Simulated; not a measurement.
Computed results, one entry a study.

```
! title: Lattice dynamics of HfO2 (Fm-3m)
! method: DFT PBEsol, scalar-relativistic, plane waves, PAW; PAW set soft_1
! program: unnamed code
! settings of one run: cutoff 420 eV, 8×8×8 k-mesh, 4×4×4 q-mesh, fixed occupations, PAW set soft 1
! cost: 3 runs, 89 s in all on 4 threads of Intel Xeon 6975P-C (Granite Rapids), shared host (the runs of this entry)
! notes: The program’s warnings: phonon interpolation lacks quadrupole term and vibrations at or below zero. The program warns that the interpolation holds no quadrupole term, so branches close to Γ can be off in this crystal. Spin-orbit coupling is left out, which can matter for the heavy elements here. The PAW files were made for PBE and serve the other functionals too. With the macroscopic field of the longitudinal modes the top of the zone-centre spectrum lies at 617 cm⁻¹, against 580 cm⁻¹ without it. These are harmonic frequencies at zero temperature: anharmonic shifts, linewidths and thermal expansion are left out.
! space group (within 0.01 Å): Fm-3m
! volume per atom: 10.7 Å³
! gap on the k-mesh: 3.69 eV
! highest optical mode at the zone centre (no LO-TO term): 580 cm⁻¹
! top of the zone-centre spectrum with the field: 617 cm⁻¹
! lowest optical zone-centre mode: 236 cm⁻¹
! mean high-frequency dielectric constant: 5.38
! mean static dielectric constant: 36.7
! largest Born charge (third of the trace): 5.56 e
! lowest mode on the q mesh (acoustic modes at Γ apart): -221 cm⁻¹
! highest frequency on the path or at a solved wavevector: 691 cm⁻¹
! imaginary modes on the 4×4×4 q mesh: yes
CELL_PARAMETERS angstrom
0.00000 2.52225 2.52225
2.52225 0.00000 2.52225
2.52225 2.52225 0.00000
ATOMIC_POSITIONS crystal
Hf 0.00000 0.00000 0.00000
O 0.25000 0.25000 0.25000
O 0.75000 0.75000 0.75000
```

[Logs are printed without paths, hosts, clocks, repeated set-up lines and the standing remarks that a program may print on its own settings, such as how far it seeks lower states.]

[Hosts, paths, dates, database ids (printed as entryN), source tags and the programs' standing remarks are cut or masked in the printed files.]
